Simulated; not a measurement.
# MoSeS (P-3m1): the gap up the ladder of methods

Wanted: a ladder of band gaps for MoSeS (P-3m1), from density functionals to G0W0.

Method: density functionals, hybrids and G0W0, plane waves, PAW.

Report form: the programs' logs are mostly left out.

In doubt: masses and optical values from hybrid runs of this build are listed as unsure (steps 7, 8), which bears on the screening that GW takes from such a start.

**1. Starting point**

Symmetry: P-3m1, No. 164, trigonal system. Conventional cell: a = 3.253 Å, b = 3.253 Å, c = 13.617 Å, α = 90.00°, β = 90.00°, γ = 120.00°. Mo has 3 S at 2.41 Å and 3 Se at 2.53 Å nearest. Se has 3 Mo at 2.53 Å nearest. Nearest to S lie 3 Mo at 2.41 Å. Farther neighbours and most contacts between anions are not listed.

The cell and positions are those that the Materials Project relaxed with its own functionals (PBE, PBE+U or r2SCAN), kept fixed.

The logs state that the PAW files were generated under PBE.

**2. r2SCAN on the 12×12×2 mesh**

Levels along a band path and on the mesh show where this functional puts the band edges.

This step: DFT, r2SCAN, plane waves, PAW; PAW set soft_1.

input.yaml reads:

```yaml
crystal:
  lattice:
    - [3.2525112014, 0.0, 0.0]
    - [-1.6262556007, 2.8167573265, 0.0]
    - [0.0, 0.0, 13.61727037]
  atoms:
    - { symbol: Mo, position: [0.0, 0.0, 0.25914775] }
    - { symbol: Mo, position: [0.0, 0.0, 0.74085225] }
    - { symbol: Se, position: [0.66666667, 0.33333333, 0.86488755] }
    - { symbol: Se, position: [0.33333333, 0.66666667, 0.13511245] }
    - { symbol: S, position: [0.33333333, 0.66666667, 0.3705878] }
    - { symbol: S, position: [0.66666667, 0.33333333, 0.6294122] }
kpoints:
  mp_grid: { grid: [12, 12, 2] }
  band_path:
    path:
      - [[0.0, 0.0, 0.0], [0.5, 0.0, 0.0], [0.33333333, 0.33333333, 0.0], [0.0, 0.0, 0.0], [0.0, 0.0, 0.5], [0.5, 0.0, 0.5], [0.33333333, 0.33333333, 0.5], [0.0, 0.0, 0.5]]
      - [[0.5, 0.0, 0.5], [0.5, 0.0, 0.0]]
      - [[0.33333333, 0.33333333, 0.5], [0.33333333, 0.33333333, 0.0]]
    npoints: 10
hamiltonian:
  xc: r2scan
  pseudopotentials: { kind: paw, paw: { folder: soft_1 } }
scf:
  occupations: { method: fermi_dirac, width: 0.02 }
  n_extra_bands: 6
output:
  eigenvalues: true
  forces: true
  stress: true
  write_density: true
  write_potential: true
  elf: true
  volumetric_format: npy
```

On the command line:

```
dft run input.yaml --threads 4 --pin off --max-ram 138240MiB --backend cuda --events-out ev --progress --plain --runs-dir out --devices 1 --max-vram 26GiB
```

Wall time 7.7 s (1 × NVIDIA H100 80GB HBM3 (shared by 3 runs) with 4 threads of AMD EPYC 7R13 (Zen 3), shared host); peak memory 1.2 GiB.

This step gave:

| Item | Value |
| --- | --- |
| pressure | -0.09901 GPa |
| filled bands | 36 |
| gap | 1.104 eV |
| valence top at | Γ |
| conduction bottom at | K |
| least direct gap | 1.629 eV |

Over mesh and path the gap is 1.104 eV, from k = Γ to k = (0.333, 0.333, 0.000). The least direct gap found is 1.629 eV, at k = (0.333, 0.333, 0.500).

**3. r2SCAN+SOC on the 12×12×2 mesh**

This run has two-component orbitals with spin-orbit coupling.

This step: DFT, r2SCAN with spin-orbit coupling, plane waves, PAW; PAW set soft_1.

input.yaml reads:

```yaml
crystal:
  lattice:
    - [3.2525112014, 0.0, 0.0]
    - [-1.6262556007, 2.8167573265, 0.0]
    - [0.0, 0.0, 13.61727037]
  atoms:
    - { symbol: Mo, position: [0.0, 0.0, 0.25914775] }
    - { symbol: Mo, position: [0.0, 0.0, 0.74085225] }
    - { symbol: Se, position: [0.66666667, 0.33333333, 0.86488755] }
    - { symbol: Se, position: [0.33333333, 0.66666667, 0.13511245] }
    - { symbol: S, position: [0.33333333, 0.66666667, 0.3705878] }
    - { symbol: S, position: [0.66666667, 0.33333333, 0.6294122] }
kpoints:
  mp_grid: { grid: [12, 12, 2] }
  band_path:
    path:
      - [0.0, 0.0, 0.0]
      - [0.5, 0.0, 0.0]
      - [0.33333333, 0.33333333, 0.0]
      - [0.0, 0.0, 0.5]
      - [0.5, 0.0, 0.5]
      - [0.33333333, 0.33333333, 0.5]
    npoints: 1
hamiltonian:
  xc: r2scan
  pseudopotentials: { kind: paw_fr, paw: { folder: soft_1 } }
scf:
  occupations: { method: fermi_dirac, width: 0.02 }
  n_extra_bands: 12
magnetization:
  noncollinear: true
  spin_orbit: true
output:
  eigenvalues: true
  forces: true
  stress: true
```

Elapsed: 13 s, on 1 × NVIDIA H100 80GB HBM3 (shared by 3 runs) with 4 threads; peak memory 1.3 GiB.

This step gave:

```yaml
pressure: -0.08245 GPa
gap: 1.094 eV
valence_top_at: Γ
conduction_bottom_at: K
least_direct_gap: 1.537 eV
```

Over mesh and listed points the gap is 1.094 eV, from k = Γ to k = (0.333, 0.333, 0.000). The least direct gap found is 1.537 eV, at k = (0.333, 0.333, 0.500). r2SCAN+SOC against r2SCAN: 1.094 − 1.104 = −0.010 eV, with the same mesh, set of files (read in its fully relativistic form for the spin-orbit run) and cutoff, and both edges at the same k points. The spin-orbit run sees mesh and listed points alone, so its gap is an upper bound: the coupling can move an edge off these points, and the change over the zone, its sign included where it is small, is not known.

**4. HSE06 on the 6×6×2 mesh**

HSE06 mixes in a quarter of exact exchange at short range.

This step: DFT, HSE06, plane waves, PAW; PAW set soft_1.

input.yaml, as its differences from that of step 3:

```diff
@@ -13,3 +13,3 @@
 kpoints:
-  mp_grid: { grid: [12, 12, 2] }
+  mp_grid: { grid: [6, 6, 2] }
   band_path:
@@ -24,13 +24,8 @@
 hamiltonian:
-  xc: r2scan
-  pseudopotentials: { kind: paw_fr, paw: { folder: soft_1 } }
+  xc: hse06
+  pseudopotentials: { kind: paw, paw: { folder: soft_1 } }
 scf:
-  occupations: { method: fermi_dirac, width: 0.02 }
-  n_extra_bands: 12
-magnetization:
-  noncollinear: true
-  spin_orbit: true
+  occupations: { method: fixed }
+  n_extra_bands: 6
 output:
   eigenvalues: true
-  forces: true
-  stress: true
```

It took 24 s on 1 × NVIDIA H100 80GB HBM3 (shared by 3 runs) with 4 threads; peak memory 1.4 GiB; 48 s of CPU time.

Numbers from this step:

```
gap                     : 1.507 eV
valence top at          : Γ
conduction bottom at    : K
least direct gap        : 1.977 eV
exact-exchange fraction : 0.25
```

Over mesh and listed points the gap is 1.507 eV, from k = Γ to k = (0.333, 0.333, 0.000). The least direct gap found is 1.977 eV, at k = (0.333, 0.333, 0.500). HSE06 against r2SCAN: 1.507 − 1.104 = +0.403 eV. The runs also differ in mesh (12×12×2 and 6×6×2) and plane-wave cutoff (500 eV and 420 eV), so how much of this comes from the functional alone is not known. The program's warnings for this run: metallic iterate.

**5. HSE06+SOC on the 6×6×2 mesh**

This step: DFT, HSE06 with spin-orbit coupling, plane waves, PAW; PAW set soft_1.

input.yaml, as its differences from that of step 4:

```diff
@@ -25,6 +25,9 @@
   xc: hse06
-  pseudopotentials: { kind: paw, paw: { folder: soft_1 } }
+  pseudopotentials: { kind: paw_fr, paw: { folder: soft_1 } }
 scf:
   occupations: { method: fixed }
-  n_extra_bands: 6
+  n_extra_bands: 12
+magnetization:
+  noncollinear: true
+  spin_orbit: true
 output:
```

The job ended after 71 s (1 × NVIDIA H100 80GB HBM3 (shared by 3 runs) with 4 threads; peak memory 2.7 GiB).

This step gave:

| Quantity | Value |
| --- | --- |
| gap | 1.487 eV |
| valence top at | Γ |
| conduction bottom at | K |
| least direct gap | 1.849 eV |
| exact-exchange fraction | 0.25 |

Over mesh and listed points the gap is 1.487 eV, from k = Γ to k = (0.333, 0.333, 0.000). The least direct gap found is 1.849 eV, at k = (0.333, 0.333, 0.500). HSE06+SOC against HSE06: 1.487 − 1.507 = −0.020 eV, with the same mesh, set of files (read in its fully relativistic form for the spin-orbit run) and cutoff, and both edges at the same k points. The spin-orbit run sees mesh and listed points alone, so its gap is an upper bound: the coupling can move an edge off these points, and the change over the zone, its sign included where it is small, is not known. The program's warnings for this run: metallic iterate.

**6. G0W0@r2SCAN, 9×9×2 mesh, 1256 empty bands, screening to 270 eV, hard PAW files**

G0W0 replaces the xc potential by a self-energy built once from the orbitals of the start. Levels are corrected in the window of bands that the input names, at points of the mesh.

This step: G0W0 on r2SCAN, plane waves, PAW.

input.yaml reads:

```yaml
crystal:
  lattice:
    - [3.2525112014, 0.0, 0.0]
    - [-1.6262556007, 2.8167573265, 0.0]
    - [0.0, 0.0, 13.61727037]
  atoms:
    - { symbol: Mo, position: [0.0, 0.0, 0.25914775] }
    - { symbol: Mo, position: [0.0, 0.0, 0.74085225] }
    - { symbol: Se, position: [0.66666667, 0.33333333, 0.86488755] }
    - { symbol: Se, position: [0.33333333, 0.66666667, 0.13511245] }
    - { symbol: S, position: [0.33333333, 0.66666667, 0.3705878] }
    - { symbol: S, position: [0.66666667, 0.33333333, 0.6294122] }
kpoints:
  mp_grid: { grid: [9, 9, 2] }
hamiltonian:
  xc: r2scan
  pseudopotentials: { kind: paw, source: dft }
scf:
  occupations: { method: fixed }
gw:
  n_empty_bands: 1256
  ecut_chi: 270.0
  qp_bands: [v2, c2]
  qp_kpoints: band_edges
  screening: { model: contour_deformation }
```

It took 8.5 min on 1 × NVIDIA H100 80GB HBM3 (shared by 3 runs) with 4 threads; peak memory 13 GiB.

This step gave:

```
bands summed                                    : 1292
RPA ε∞ on this mesh (eigenvalues)               : 4.390, 13.23, 13.23
plane waves in the screening matrix             : 1315
G0W0 gap over the corrected points              : 1.518 eV
k of the valence top                            : 0, 0, 0
k of the conduction bottom                      : 0.3333, 0.3333, 0
starting gap on the mesh                        : 1.104 eV
Z at the valence top                            : 0.7329
Z at the conduction bottom                      : 0.7257
least direct G0W0 gap over the corrected points : 1.981 eV
```

Over 18 of 24 irreducible mesh points the G0W0 gap is 1.518 eV, from k = Γ to k = (0.333, 0.333, 0.000). The r2SCAN gap of this run on the mesh is 1.104 eV. The two states that bound the G0W0 gap lie that far apart at the start, so the correction of the gap is 1.518 − 1.104 = +0.414 eV.

**7. G0W0@HSE06, 9×9×2 mesh, 741 empty bands, screening to 190 eV, hard PAW files**

This step: G0W0 on HSE06, plane waves, PAW.

input.yaml, as its differences from that of step 6:

```diff
@@ -15,3 +15,3 @@
 hamiltonian:
-  xc: r2scan
+  xc: hse06
   pseudopotentials: { kind: paw, source: dft }
@@ -20,4 +20,4 @@
 gw:
-  n_empty_bands: 1256
-  ecut_chi: 270.0
+  n_empty_bands: 741
+  ecut_chi: 190.0
   qp_bands: [v2, c2]
```

It took 7.5 min on 1 × NVIDIA H100 80GB HBM3 (shared by 3 runs) with 4 threads; peak memory 5.8 GiB; 13 min of CPU time.

This step gave:

```yaml
bands_summed: 777
rpa_eps_infinity_on_this_mesh_eigenvalues: 4.041, 11.36, 11.36
plane_waves_in_the_screening_matrix: 751
g0w0_gap_over_the_corrected_points: 1.654 eV
k_of_the_valence_top: 0, 0, 0
k_of_the_conduction_bottom: 0.3333, 0.3333, 0
starting_gap_on_the_mesh: 1.505 eV
z_at_the_valence_top: 0.7557
z_at_the_conduction_bottom: 0.7504
least_direct_g0w0_gap_over_the_corrected_points: 2.095 eV
```

Over 17 of 24 irreducible mesh points the G0W0 gap is 1.654 eV, from k = Γ to k = (0.333, 0.333, 0.000). The HSE06 gap of this run on the mesh is 1.505 eV. The two states that bound the G0W0 gap lie that far apart at the start, so the correction of the gap is 1.654 − 1.505 = +0.149 eV. G0W0@HSE06 against G0W0@r2SCAN with 777 bands (a further run, in the table below): 1.654 − 1.529 = +0.125 eV. The runs also differ in plane-wave cutoff (820 eV and 580 eV), so how much of this comes from the start alone is not known. The program's warnings for this run: metallic iterate.

**8. G0W0@PBE0, 9×9×2 mesh, 741 empty bands, screening to 190 eV, hard PAW files**

This step: G0W0 on PBE0, plane waves, PAW.

input.yaml, as its differences from that of step 7:

```diff
@@ -15,3 +15,3 @@
 hamiltonian:
-  xc: hse06
+  xc: pbe0
   pseudopotentials: { kind: paw, source: dft }
```

Wall time 8.7 min (1 × NVIDIA H100 80GB HBM3 (shared by 3 runs) with 4 threads); peak memory 5.8 GiB; 15 min of CPU time.

Numbers from this step:

- bands summed: 777
- RPA ε∞ on this mesh (eigenvalues): 3.794, 9.819, 9.819
- plane waves in the screening matrix: 751
- G0W0 gap over the corrected points: 1.782 eV
- k of the valence top: 0, 0, 0
- k of the conduction bottom: 0.3333, 0.3333, 0
- starting gap on the mesh: 2.164 eV
- Z at the valence top: 0.7747
- Z at the conduction bottom: 0.7700
- least direct G0W0 gap over the corrected points: 2.220 eV

Over 14 of 24 irreducible mesh points the G0W0 gap is 1.782 eV, from k = Γ to k = (0.333, 0.333, 0.000). The PBE0 gap of this run on the mesh is 2.164 eV. The two states that bound the G0W0 gap lie that far apart at the start, so the correction of the gap is 1.782 − 2.164 = −0.382 eV. G0W0@PBE0 against G0W0@HSE06 with 777 bands: 1.782 − 1.654 = +0.128 eV, with the same mesh, files and cutoffs, and both edges at the same k points. The program's warnings for this run: coarse exchange mesh; metallic iterate.

**9. All levels together**

Each gap is the least one over the points named; times are wall times on shared hosts, not benchmarks. A G0W0 time includes the run's own self-consistent start. Runs with listed points see these and the mesh alone, so an edge that moves elsewhere is missed. Rows marked * are further runs, not shown as steps, whose inputs differ from the G0W0 step on the same start in the columns given; solver thresholds can differ too.

```csv
level,mesh,"files, cutoff","bands summed, screening",points,gap (eV),valence top,conduction bottom,least direct gap (eV),time
r2SCAN,12×12×2,"soft_1 PAW, 500 eV",-,mesh and path,1.104,Γ,"(0.333, 0.333, 0.000)",1.629,7.7 s
r2SCAN+SOC,12×12×2,"soft_1 PAW, 500 eV",-,mesh and listed points,1.094,Γ,"(0.333, 0.333, 0.000)",1.537,13 s
HSE06,6×6×2,"soft_1 PAW, 420 eV",-,mesh and listed points,1.507,Γ,"(0.333, 0.333, 0.000)",1.977,24 s
HSE06+SOC,6×6×2,"soft_1 PAW, 420 eV",-,mesh and listed points,1.487,Γ,"(0.333, 0.333, 0.000)",1.849,71 s
G0W0@r2SCAN*,9×9×2,"hard PAW, 820 eV","362, 110 eV",18 of 24 irreducible mesh points,1.525,Γ,"(0.333, 0.333, 0.000)",2.001,2.6 min
G0W0@r2SCAN*,9×9×2,"hard PAW, 820 eV","777, 190 eV",18 of 24 irreducible mesh points,1.529,Γ,"(0.333, 0.333, 0.000)",1.992,5.1 min
G0W0@r2SCAN,9×9×2,"hard PAW, 820 eV","1292, 270 eV",18 of 24 irreducible mesh points,1.518,Γ,"(0.333, 0.333, 0.000)",1.981,8.5 min
G0W0@r2SCAN*,12×12×2,"hard PAW, 820 eV","362, 110 eV",34 of 38 irreducible mesh points,1.481,Γ,"(0.167, 0.167, 0.000)",1.993,7.6 min
G0W0@HSE06,9×9×2,"hard PAW, 580 eV","777, 190 eV",17 of 24 irreducible mesh points,1.654,Γ,"(0.333, 0.333, 0.000)",2.095,7.5 min
G0W0@PBE0,9×9×2,"hard PAW, 580 eV","777, 190 eV",14 of 24 irreducible mesh points,1.782,Γ,"(0.333, 0.333, 0.000)",2.220,8.7 min
```

**10. Results**

| Property | Result |
| --- | --- |
| r2SCAN, over mesh and path | 1.104 eV |
| r2SCAN+SOC, over mesh and listed points | 1.094 eV |
| HSE06, over mesh and listed points | 1.507 eV |
| HSE06+SOC, over mesh and listed points | 1.487 eV |
| G0W0@r2SCAN (1292 bands, 9×9×2), over 18 of 24 irreducible mesh points | 1.518 eV |
| G0W0@HSE06, over 17 of 24 irreducible mesh points | 1.654 eV |
| G0W0@PBE0, over 14 of 24 irreducible mesh points | 1.782 eV |
| known limits | finite bands, screening cutoff and k mesh; no spin-orbit coupling in G0W0 |

The rows run from 1.094 eV (r2SCAN+SOC) to 1.782 eV (G0W0@PBE0). They differ in mesh, files, plane-wave cutoff, bands and screening cutoff of G0W0 and the points over which the gap was sought as well as in level, so only pairs that share these are like for like. r2SCAN+SOC against r2SCAN: 1.094 − 1.104 = −0.010 eV, with the same mesh, set of files (read in its fully relativistic form for the spin-orbit run) and cutoff, and both edges at the same k points. The spin-orbit run sees mesh and listed points alone, so its gap is an upper bound: the coupling can move an edge off these points, and the change over the zone, its sign included where it is small, is not known. HSE06+SOC against HSE06: 1.487 − 1.507 = −0.020 eV, with the same mesh, set of files (read in its fully relativistic form for the spin-orbit run) and cutoff, and both edges at the same k points. The spin-orbit run sees mesh and listed points alone, so its gap is an upper bound: the coupling can move an edge off these points, and the change over the zone, its sign included where it is small, is not known. G0W0@PBE0 against G0W0@HSE06 with 777 bands: 1.782 − 1.654 = +0.128 eV, with the same mesh, files and cutoffs, and both edges at the same k points. G0W0@r2SCAN (1292 bands, 9×9×2) moves the gap of its own start on the mesh by 1.518 − 1.104 = +0.414 eV, between the same two levels. Both edges that r2SCAN shows over mesh and path lie at k points where levels were corrected. Levels at other points were not corrected, so a lower G0W0 gap elsewhere in the zone is not ruled out. G0W0@HSE06 moves the gap of its own start on the mesh by 1.654 − 1.505 = +0.149 eV, between the same two levels. Both edges that HSE06 shows over mesh and listed points lie at k points where levels were corrected. Levels at other points were not corrected, so a lower G0W0 gap elsewhere in the zone is not ruled out. G0W0@PBE0 moves the gap of its own start on the mesh by 1.782 − 2.164 = −0.382 eV, between the same two levels. No PBE0 run over points off the mesh is shown, so for G0W0@PBE0 the gap over the whole zone is not known. What spin-orbit coupling does to the G0W0 levels was not computed, so no sum with the G0W0 gap is formed. For G0W0@r2SCAN: from 362 bands and 110 eV to 1292 bands and 270 eV the gap moves by 1.518 − 1.525 = −0.007 eV (rung by rung 1.525, 1.529, 1.518 eV); bands and screening cutoff rise together, so their parts are not told apart. The gap turns back along the series (1.525, 1.529, 1.518 eV), so no line is drawn and the limit is not known. The other G0W0 rows are shown at one basis each (777 bands), so their distance from the limit is not known here. With the 12×12×2 mesh in place of the 9×9×2 mesh and all else as in the G0W0@r2SCAN row with 362 bands, the gap differs by 1.481 − 1.525 = −0.044 eV, and that of the start by 1.104 − 1.104 = +0.000 eV; an edge lies at another k point, so this need not be the shift of one pair of states. For G0W0@HSE06: the program's warnings for this run: metallic iterate. For G0W0@PBE0: the program's warnings for this run: coarse exchange mesh; metallic iterate. The G0W0 runs are scalar-relativistic. G0W0 is shown with one set of atomic data (hard PAW), so the error from the files is not known here.

[Paths, hosts, dates, memory and timing lines, banners, echoed tables and standing remarks are left out of the program output.]

[Logs are printed without paths, hosts, clocks, repeated set-up lines and the standing remarks that a program may print on its own settings, such as how far it seeks lower states.]

[Runs of the session that timed out or met a known fault of the program may be left out.]

[Cells called generated may have been cut or substituted from an entry of the Crystallography Open Database or the Materials Project.]

[Hosts, paths, dates, database ids (printed as entryN), source tags and the programs' standing remarks are cut or masked in the printed files.]

[Where an RPA ε∞ is given, it is that of the G0W0 mesh and is not shown converged in it. Names of k-points follow the symmetry that the program found, which can be lower than the space group named. Band edges on a path are those of the sampled points; other points can move an edge, and change direct to indirect where valleys lie close.]

[Hybrid gaps are those of their k-mesh and are not shown converged in it.]
